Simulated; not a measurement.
All by the program, PBE, independent particles, without spin-orbit coupling, without spin polarisation; meshes and broadenings differ.

Order these by Drude plasma energy along the first axis, lowest first.
A. NiSb (P6_3/mmc), 17.1 Å³ an atom
B. ScAl3 (Pm-3m), 17.1 Å³ an atom
C. Mg3Te2 (R32), 31.8 Å³ an atom
D. Tc (P6_3/mmc), 14.3 Å³ an atom

C (4.09 eV), B (5.74 eV), A (6.50 eV), D (7.57 eV).

For reference: Tc, a metal, with a Drude term, main peak of the conductivity above 1 eV at 3.43 eV; NiSb, a metal, with a Drude term, main peak of the conductivity above 1 eV at 3.59 eV; Mg3Te2, a metal, with a Drude term, main peak of the conductivity above 1 eV at 5.00 eV; ScAl3, a metal, with a Drude term, main peak of the conductivity above 1 eV at 2.00 eV.

Note: cells built here by substitution need not match a known phase.

Measured cost of this study's runs, whether or not they are used above (PBE), on shared hosts:

| run | formula | atoms | k-mesh | cutoff | dense mesh | hardware | wall time |
| --- | --- | --- | --- | --- | --- | --- | --- |
| SCF and bands | Tc | 2 | 9×9×5 | 500 eV | – | 4 threads of Arm Neoverse V1 | 1.4 s |
| SCF and optical response | Tc | 2 | 12×12×7 | 500 eV | 15×15×8 | 4 threads of Arm Neoverse V1 | 1.7 min |
| SCF and bands | NiSb | 4 | 7×7×5 | 420 eV | – | 4 threads of Intel Xeon Platinum 8488C (Sapphire Rapids) | 2.7 s |
| SCF and optical response | NiSb | 4 | 9×9×6 | 420 eV | 12×12×7 | 4 threads of Intel Xeon Platinum 8488C (Sapphire Rapids) | 97 s |
| cell relaxation | Mg3Te2 | 5 | 5×5×5 | 420 eV | – | 2 threads of Arm Neoverse V2 | 41 s |
| SCF and bands | Mg3Te2 | 5 | 4×4×4 | 420 eV | – | 2 threads of Arm Neoverse V2 | 13 s |
| SCF and optical response | Mg3Te2 | 5 | 6×6×6 | 420 eV | 6×6×6 | 2 threads of Arm Neoverse V2 | 5.7 min |
| SCF and bands | ScAl3 | 4 | 6×6×6 | 420 eV | – | 4 threads of Intel Xeon at 2.70GHz | 1.2 s |
| SCF and optical response | ScAl3 | 4 | 8×8×8 | 420 eV | 10×10×10 | 4 threads of Intel Xeon at 2.70GHz | 22 s |
